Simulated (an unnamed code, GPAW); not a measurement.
# Angle-resolved view of the (111) face of Si2Ni (9-atom slab)

How far below the vacuum do the levels of the (111) face of Si2Ni (9-atom slab) lie, and where along the normal do they sit?

Calculated with the unnamed code and GPAW 26.7.0; DFT, PBE, plane-wave PAW, default files, scalar-relativistic.

Most raw output is cut from this account.

## (1) Set-up

Symmetry: Fm-3m, No. 225, cubic system. Conventional cell: a = 5.406 Å, b = 5.406 Å, c = 5.406 Å, α = 90.00°, β = 90.00°, γ = 90.00°. Nearest to Ni lie 8 Si at 2.34 Å. Nearest to Si lie 4 Ni at 2.34 Å. Farther neighbours are not listed.

## (2) The crystal that the slab is cut from

The crystal itself, as given and without relaxation, is the reference for what the surface changes.

input.yaml

```yaml
crystal:
  lattice:
    - [0.0, 2.703, 2.703]
    - [2.703, 0.0, 2.703]
    - [2.703, 2.703, 0.0]
  atoms:
    - { symbol: Ni, position: [0.0, 0.0, 0.0], spin: 1.0 }
    - { symbol: Si, position: [0.75, 0.75, 0.75] }
    - { symbol: Si, position: [0.25, 0.25, 0.25] }
magnetization:
  spin_polarized: true
kpoints:
  mp_grid: { grid: [8, 8, 8] }
scf:
  occupations: { method: fermi_dirac, width: 0.05 }
  n_extra_bands: 4
hamiltonian:
  xc: pbe
  pseudopotentials: { kind: paw }
output:
  forces: true
  stress: true
```

On the command line:

```console
dft run input.yaml --threads 4 --pin off --max-ram 14336MiB --backend cpu --events-out ev --progress --plain --runs-dir out
```

The job ended after 0.98 s (4 threads of Intel Xeon 6975P-C (Granite Rapids), shared host; peak memory 0.36 GiB).

Numbers from this step:

```
free energy             : -7112.3955 eV
energy at zero smearing : -7112.3903 eV
smearing term TS        : 0.01043 eV
Fermi energy            : 13.20 eV
symmetry operations     : 48
pressure                : 3.084 GPa
```

At this lattice the functional leaves a pressure of 3.1 GPa, which widens the bands against the functional's own equilibrium. The starting moments died away, so the state found is non-magnetic.

## (3) Relaxation

System of this step: Si2Ni. The cell holds 9 atoms: 6 Si and 3 Ni. Cell: a = 3.823 Å, b = 3.823 Å, c = 20.803 Å, α = 90.0°, β = 90.0°, γ = 60.0°. It derives from Si2Ni. How the cell was made: stoichiometric; both faces alike. Regions: L1, 1 atom (1 Si); L2, 1 atom (1 Ni); L3, 1 atom (1 Si); mid, 3 atoms (2 Si and 1 Ni); rest, 3 atoms (2 Si and 1 Ni). Vacuum lies along c.

The cut or typed positions aren't at rest, and spectra shift with geometry, so the relaxation comes first. 3 atoms are held to stand for the bulk.

input.yaml

```yaml
crystal:
  lattice:
    - [3.8226192591, 0.0, 0.0]
    - [1.9113096295, 3.3104853874, 0.0]
    - [0.0, 0.0, 20.8028888881]
  atoms:
    - { symbol: Si, position: [0.666666667, 0.666666667, 0.687543397] }
    - { symbol: Ni, position: [0.0, 1.0, 0.650034717], spin: 1.0 }
    - { symbol: Si, position: [0.333333333, 0.333333333, 0.612526038] }
    - { symbol: Si, position: [0.0, 0.0, 0.537508679] }
    - { symbol: Ni, position: [0.333333333, 0.333333333, 0.5], spin: 1.0 }
    - { symbol: Si, position: [0.666666667, 0.666666667, 0.462491321] }
    - { symbol: Si, position: [0.333333333, 0.333333333, 0.387473962] }
    - { symbol: Ni, position: [0.666666667, 0.666666667, 0.349965283], spin: 1.0 }
    - { symbol: Si, position: [0.0, 1.0, 0.312456603] }
magnetization:
  spin_polarized: true
kpoints:
  mp_grid: { grid: [12, 12, 1] }
scf:
  occupations: { method: fermi_dirac, width: 0.05 }
  n_extra_bands: 9
hamiltonian:
  xc: pbe
  pseudopotentials: { kind: paw }
output:
  forces: true
  write_potential: true
  volumetric_format: []
relax:
  f_tol: 0.03
  max_steps: 45
  constraints: [{ sites: [3, 4, 5] }]
```

Wall time 26 s (4 threads); peak memory 0.92 GiB.

Relaxation path:

```csv
step,energy less that of the first step (eV),largest force component (eV/Å)
1,0.0000,0.6458
2,-0.0641,0.2779
3,-0.0722,0.0373
4,-0.0725,0.0091
```

The run keeps the 12 symmetry operations that it works with, so distortions that break them were not tested.

The atoms that moved most (Å):

```
atom     dx     dy      dz  length
 Si1  0.000  0.000  -0.078   0.078
 Si9  0.000  0.000   0.078   0.078
 Si7  0.000  0.000  -0.040   0.040
 Si3  0.000  0.000   0.040   0.040
 Ni2  0.000  0.000  -0.015   0.015
 Ni8  0.000  0.000   0.015   0.015
```

This step gave:

```
free energy               : -21335.6412 eV
energy at zero smearing   : -21335.6263 eV
smearing term TS          : 0.02982 eV
Fermi energy              : 3.462 eV
symmetry operations       : 12
work function, upper face : 4.466 eV
work function, lower face : 4.466 eV
```

The relaxation ends 8.1 meV an atom lower, with a largest force component of 0.0091 eV/Å on the free atoms. No moment survives the cycle: this start ends non-magnetic.

## (4) Layer-resolved bands, DOS and potential

The main run: bands along the zone's path, each state's share in the top and middle regions, the DOS and the planar potential.

input.yaml

```yaml
crystal:
  lattice:
    - [3.8226192591, 0.0, 0.0]
    - [1.9113096295, 3.3104853874, 0.0]
    - [0.0, 0.0, 20.8028888881]
  atoms:
    - { symbol: Si, position: [0.6666666667, 0.6666666667, 0.6838058353] }
    - { symbol: Ni, position: [0.0, 1.0, 0.6493206334], spin: 1.0 }
    - { symbol: Si, position: [0.3333333333, 0.3333333333, 0.6144489614] }
    - { symbol: Si, position: [0.0, 0.0, 0.537508679] }
    - { symbol: Ni, position: [0.3333333333, 0.3333333333, 0.5], spin: 1.0 }
    - { symbol: Si, position: [0.6666666667, 0.6666666667, 0.462491321] }
    - { symbol: Si, position: [0.3333333333, 0.3333333333, 0.3855510386] }
    - { symbol: Ni, position: [0.6666666667, 0.6666666667, 0.3506793666], spin: 1.0 }
    - { symbol: Si, position: [0.0, 1.0, 0.3161941647] }
magnetization:
  spin_polarized: true
kpoints:
  mp_grid: { grid: [12, 12, 1] }
scf:
  occupations: { method: fermi_dirac, width: 0.05 }
  n_extra_bands: 9
hamiltonian:
  xc: pbe
  pseudopotentials: { kind: paw }
output:
  forces: true
  write_potential: true
  volumetric_format: []
  dos:
    projected: true
    de: 0.05
    e_range: [-30, 12]
    method: { smearing: { sigma: 0.15, scheme: gaussian } }
  eigenstates:
    kpoints:
      - [-0.33333333, 0.33333333, 0.0]
      - [-0.36666667, 0.31666667, 0.0]
      - [-0.4, 0.3, 0.0]
      - [-0.43333333, 0.28333333, 0.0]
      - [-0.46666667, 0.26666667, 0.0]
      - [0.5, 0.25, 0.0]
      # [... 40 more points ...]
      - [-0.36666667, 0.26666667, 0.0]
      - [-0.35, 0.3, 0.0]
    e_range: [-8.0, 4.0]
    unfold:
      supercell_matrix: [[1, 0, 0], [0, 1, 0], [0, 0, 1]]
      layers:
        axis: 3
        edges: [0.123914, 0.424021, 0.424121, 0.575878, 0.575978, 0.876086]
```

It took 19 s on 4 threads; peak memory 0.98 GiB.

This step gave:

```
zero of energy                                 : Fermi level
share of occupied states in no projected shell : 0.0198 of the occupied states in the window
DOS at the Fermi level                         : 3.538 states/eV/cell
```

A(k,E), total, spin up over k along the path and E. Zero: Fermi level.

Ten even steps from '_' (0.1 eV⁻¹) to '@' (9.2 eV⁻¹), each cell a mean:
```
::................::--======::..::::::::::::::::----::::::::
..........::::........==**++--::............................
....::::::..::::--==++++++++==::..______....____....__......
__________..::------====----==--::::::............__....____
______..::::..____..::::--::::--::..::::::::::::::::..______
__........______..::..::..::::::..::....::::----::::::::..__
--::..__________::::::........::::....________________..::--
::....______..--::::::--::--::::::::......____________....::
::::--::..::----------::..::----------::--::......::::::::::
......::--==----::::..________..::----::::----==--::::......
..::::======----::..____________::::==++====--::------::::..
####**++++****++====--======----====++++++++**********######
%%%%########**++****############******##%%@@@@@@@@@@%%%%%%%%
++++++****++++++******++++++++**++++++==++++++++++++++++++++
----------======--::::::::::::::--======------------==------
----------------====++********++==--==============::::--::--
--::::----::----================----::::::::::::--==--::----
__..::....::::::..::..______..::::::..______........::::..__
--::..::::..........____________........______________..::--
::......____..::........................................::::
__________::..______________________........________________
______..::..__________________________....__........________
```
Columns: k along the path (Å⁻¹) from 0 to 2.59; rows upwards: E (eV) from -7.7 to 2.65.

A(k,E), total, spin dn over k along the path and E. Zero: Fermi level.

Ten even steps from '0' (0.1 eV⁻¹) to '9' (9.2 eV⁻¹), each cell a mean:
```
211111111234442122222222332222
111112211114653211111111111111
112221223455554210001100110111
000001233344334322211111101100
000122100122322321222222221000
011110001212122212112233222210
321000002221111221100000000123
211000132223232222111000000112
223212333332123333323211122222
111234332210000123322334322111
122444332100000022454432333221
776556654434443344555566666777
887777656677777766678999998888
555665556665555655545555555555
333334443222222234443333334333
333333334456666543444444422323
322332334444444433222222343233
012112221210001222100011112210
321221111100000011110000000123
211100121111111111111111111122
000002100000000000111100000000
000121000000000000011011110000
```
Columns: k along the path (Å⁻¹) from 0 to 2.59; rows upwards: E (eV) from -7.7 to 2.65.

A(k,E), top over k along the path and E. Zero: Fermi level.

Ten even steps from '0' (0.07 eV⁻¹) to '9' (6.48 eV⁻¹), each cell a mean:
```
111111111234342112222222222211
111111111014642211121111111111
111211123445554210001110110011
000001222244334322211112101000
000122100122322221122222221000
112110001212122212112222233211
322000002221111221100000000233
211001133322222222110000000122
223222434332123333333222222222
111244332200000123323344322111
223444332100000012455433344322
777667754444444445556677777777
777666556677777766678999998777
445555555554445554445544455544
222334443223332234433222223222
332232234567776543333333322223
222322223332223332222211232232
011101111100000111000011112110
221121011000000011110000000112
111100111110001111111111100111
000002100000000000111100000000
000121000000000000011011000000
```
Columns: k along the path (Å⁻¹) from 0 to 2.59; rows upwards: E (eV) from -7.7 to 2.65.

A(k,E), middle over k along the path and E. Zero: Fermi level.

Values in eV⁻¹, 12 rows by 16 columns, each cell a mean:
```
1.62 1.01 0.95 1.16 0.80 1.55 3.21 2.45 1.57 1.13 1.11 1.35 1.66 1.49 1.31 1.64
0.83 1.25 1.36 1.72 2.48 2.76 2.50 2.65 1.36 0.75 0.53 0.58 0.54 0.58 0.87 0.82
0.16 0.41 1.00 1.01 0.74 1.45 1.96 1.61 1.85 1.51 1.43 1.41 1.34 1.52 0.53 0.16
0.45 0.55 0.32 0.28 1.12 1.09 1.60 1.28 1.03 1.19 1.05 0.79 0.80 0.47 0.59 0.45
1.18 0.93 0.76 1.50 1.73 2.21 1.47 2.06 2.02 1.32 1.27 1.14 0.69 0.64 0.89 1.18
0.90 1.28 2.11 1.93 1.85 0.74 0.38 0.46 1.32 2.07 1.60 1.44 1.78 1.76 1.24 0.91
4.44 4.04 3.74 3.63 2.57 2.65 2.80 2.73 2.51 2.87 3.93 3.85 3.50 3.81 4.21 4.46
3.70 3.66 3.32 2.99 3.37 3.28 3.12 3.19 3.44 3.36 3.04 3.38 3.89 3.77 3.51 3.69
2.20 2.24 2.70 2.65 2.65 2.80 3.21 2.97 2.72 2.91 3.26 3.62 3.67 2.88 2.36 2.25
1.24 1.88 1.50 1.91 1.96 1.86 1.36 1.64 1.96 1.60 1.02 0.90 0.85 1.51 1.95 1.19
2.01 1.31 1.09 1.15 1.28 0.97 0.98 0.97 1.03 1.26 1.22 1.01 0.90 0.85 1.10 2.01
0.19 0.23 0.82 0.69 0.18 0.13 0.13 0.13 0.15 0.44 0.87 0.89 0.82 0.79 0.41 0.19
```
Columns: k along the path (Å⁻¹) from 0 to 2.59; rows upwards: E (eV) from -7.7 to 2.65.

Peaks of A(k,E) at the labelled points: for each region the eleven nearest the zero at most, each over 6 % of that point's highest, and the highest may be left out; weight and spread sum the levels within three half widths or 0.3 eV, so near peaks share levels. Peaks of the spectral function, the first 40 of 96 rows:

```csv
point,weight on,E (eV),A (1/eV),weight near the peak,rms spread of levels (eV)
K,total,-4.62,6.644,8,0.338
K,total,-4.16,7.123,6,0.174
K,total,-3.8,11.58,12,0.307
K,total,-3.36,17.11,12,0.2
K,total,-2.9,21.07,12,0.131
K,total,-2,5.54,2,0
K,total,-1.14,9.231,4,0
K,total,-0.34,9.028,4,0
K,total,1.52,4.755,2,0
K,total,2.26,8.818,4,0
K,top,-5,3.274,2.137,0.185
K,top,-4.62,2.392,2.345,0.262
K,top,-3.8,3.753,3.272,0.255
K,top,-3.36,5.305,4.491,0.201
K,top,-2.92,7.173,5.318,0.209
K,top,-2,2.167,0.805,0
K,top,-1.14,3.3,1.415,0
K,top,-0.34,4.197,1.89,0
K,top,1.52,1.571,0.663,0
K,top,2.26,2.506,1.125,0
K,middle,-4.62,1.858,3.308,0.383
K,middle,-4.18,4.244,3.296,0.262
K,middle,-3.82,4.074,3.165,0.246
K,middle,-3.36,6.494,3.018,0.146
K,middle,-2.9,6.806,3.073,0.061
K,middle,-2,1.204,0.389,0
K,middle,-1.14,2.628,1.168,0
K,middle,-0.34,0.632,0.219,0
K,middle,1.52,1.611,0.673,0
K,middle,2.26,3.8,1.748,0
Γ,total,-3.8,8.837,8,0.219
Γ,total,-3.48,12.44,10,0.254
Γ,total,-3.04,19.55,14,0.204
Γ,total,-1.3,5.13,2,0
Γ,total,-0.68,9.185,4,0
Γ,total,0.48,10.16,6,0.139
Γ,total,0.74,7.306,6,0.139
Γ,total,1.2,6.862,6,0.352
Γ,total,1.7,15.6,12,0.168
Γ,total,2,14.84,12,0.168
```

The DOS has structure finer than the step of the table below, so its rows give means over 1 eV, whole bins alone (the curve runs from -15.3 to 2.42 eV). Peaks (eV: height): total -8.2: 5.08, -5.0: 9.45, -3.1: 18.5, 0.1: 5.00; Ni 3d -3.1: 16.4; Si 3p -5.0: 4.24, -3.7: 2.37, -1.2: 3.58, 0.1: 2.40; Si 3s -10.8: 1.17, -10.2: 1.44, -9.4: 1.57, -8.2: 2.67; Ni 4s -12.3: 0.298, -11.8: 0.268, -10.8: 0.300, -3.4: 0.357.

* holds the states left over by the projection beside any projected weight of its own. Table of DOS by E, zero at the Fermi level; means over each step; values in states/eV/cell:

```csv
E (eV),total,Ni 3d,Si 3p,Si 3s,Ni 4s,Ni 4p*
-14,0.0189,0,0.00150,0.0107,0.00654,9.5e-6
-13,0.528,6.6e-4,0.0857,0.289,0.150,5.1e-4
-12,1.14,0.00685,0.296,0.605,0.225,0.00459
-11,1.50,0.0292,0.454,0.797,0.212,0.00994
-10,1.89,0.0612,0.557,1.09,0.165,0.0163
-9,1.90,0.105,0.584,1.12,0.0632,0.0196
-8,2.85,0.364,0.896,1.49,0.0794,0.0288
-7,2.18,0.462,0.831,0.773,0.0885,0.0221
-6,2.49,0.647,1.35,0.370,0.0963,0.0301
-5,6.82,3.20,3.08,0.301,0.147,0.0875
-4,8.53,5.98,1.97,0.287,0.161,0.135
-3,14.0,11.7,1.49,0.280,0.260,0.284
-2,5.68,2.86,2.19,0.300,0.0977,0.231
-1,3.56,1.08,1.91,0.307,0.0297,0.234
0,3.12,0.862,1.54,0.531,0.0349,0.153
1,3.65,0.762,1.87,0.725,0.0463,0.248
```

This run's widths, added to any smearing of the DOS itself: Gaussian 0.6 eV, Lorentzian 0.05 eV. Intensity against binding energy, zero at the Fermi level; values in % of the maximum within 13 eV:

```
binding energy (eV)  21.2 eV  40.8 eV  100 eV  1486.7 eV  5950 eV
                 -1    0.171    0.144   0.130      0.148    0.269
                  0     4.92     3.59    2.90       3.89     10.3
                  1     17.5     12.7    10.7       12.7     26.3
                  2     31.9     27.4    25.3       27.1     40.6
                  3     93.6     94.4    94.0       93.5     94.1
                  4     46.9     43.9    42.8       44.4     54.4
                  5     37.9     30.8    28.5       31.4     47.9
                  6     11.9     8.30    6.63       9.79     29.9
                  7     10.1     7.32    4.98       10.7     46.7
                  8     15.2     10.6    5.84       17.8     92.2
                  9     9.57     6.21    2.89       11.7     66.5
                 10     8.84     5.57    2.42       11.5     69.9
                 11     5.71     4.33    1.83       9.26     59.3
                 12        -     2.95    1.17       6.80     46.0
                 13        -     1.39   0.535       3.63     25.9
                 14        -   0.0913  0.0441      0.213     1.43
                 15        -   0.0269  0.0186     0.0430    0.209
```

Maxima picked by a test of local sharpness, so broad peaks and shoulders can be missing; peaks within 0.45 eV of a curve's cut are left out. Valence peaks, by row:

```csv
photon energy (eV),binding energy (eV),height (% of the maximum within 13 eV),main shell,its share (%)
21.2,10.2,9.076,Si 3s,67.42
21.2,9.3,10.19,Si 3s,68.33
21.2,8.15,15.84,Si 3s,58.37
21.2,6.5,13.32,Si 3p,36.8
21.2,4.75,41.53,Ni 3d,66.18
21.2,3.2,100,Ni 3d,90.82
40.8,9.3,6.509,Si 3s,72.55
40.8,8.1,10.97,Si 3s,59.22
40.8,6.5,9.251,Ni 3d,46.17
40.8,4.65,35.02,Ni 3d,82.82
40.8,3.2,100,Ni 3d,95.86
100,8.1,5.938,Ni 3d,47.92
100,3.2,100,Ni 3d,97.91
1487,10.2,11.85,Si 3s,81.27
1487,9.35,12.71,Si 3s,85.91
1487,8.1,18.54,Si 3s,77.09
1487,6.6,12.61,Si 3s,50.43
1487,4.7,35.09,Ni 3d,82.12
1487,3.2,100,Ni 3d,94.03
5950,10.2,73.06,Si 3s,81.4
5950,9.35,73.71,Si 3s,91.4
5950,8.15,97.2,Si 3s,90.89
5950,6.65,52.07,Si 3s,75.92
5950,4.9,48.54,Ni 3d,37.73
5950,3.2,100,Ni 3d,64.32
5950,1.4,40.63,Si 3s,57.58
5950,0.3,13.51,Si 3s,68.09
```

From the Fermi level. The planar mean, electrostatic potential by z:

```
z (Å)  planar mean, electrostatic potential (eV)
    0                                       4.47
    1                                       4.47
    2                                       4.47
    3                                       4.46
    4                                       4.43
    5                                       3.96
    6                                      -2.30
    7                                      -14.3
    8                                      -11.1
    9                                      -4.13
   10                                      -13.3
   11                                      -12.0
   12                                      -3.28
   13                                      -13.1
   14                                      -13.0
   15                                      0.307
   16                                       4.17
   17                                       4.45
   18                                       4.46
   19                                       4.47
   20                                       4.47
```

[end of part 1 of 2]

[Logs are printed without paths, hosts, clocks, repeated set-up lines and the standing remarks that a program may print on its own settings, such as how far it seeks lower states.]

[Hosts, paths, dates, database ids (printed as entryN), source tags and the programs' standing remarks are cut or masked in the printed files.]

[Maps of the electrostatic potential energy from the unnamed code leave out the sawtooth potential of an applied field or a dipole correction, so their vacuum need not be flat; work functions include it.]
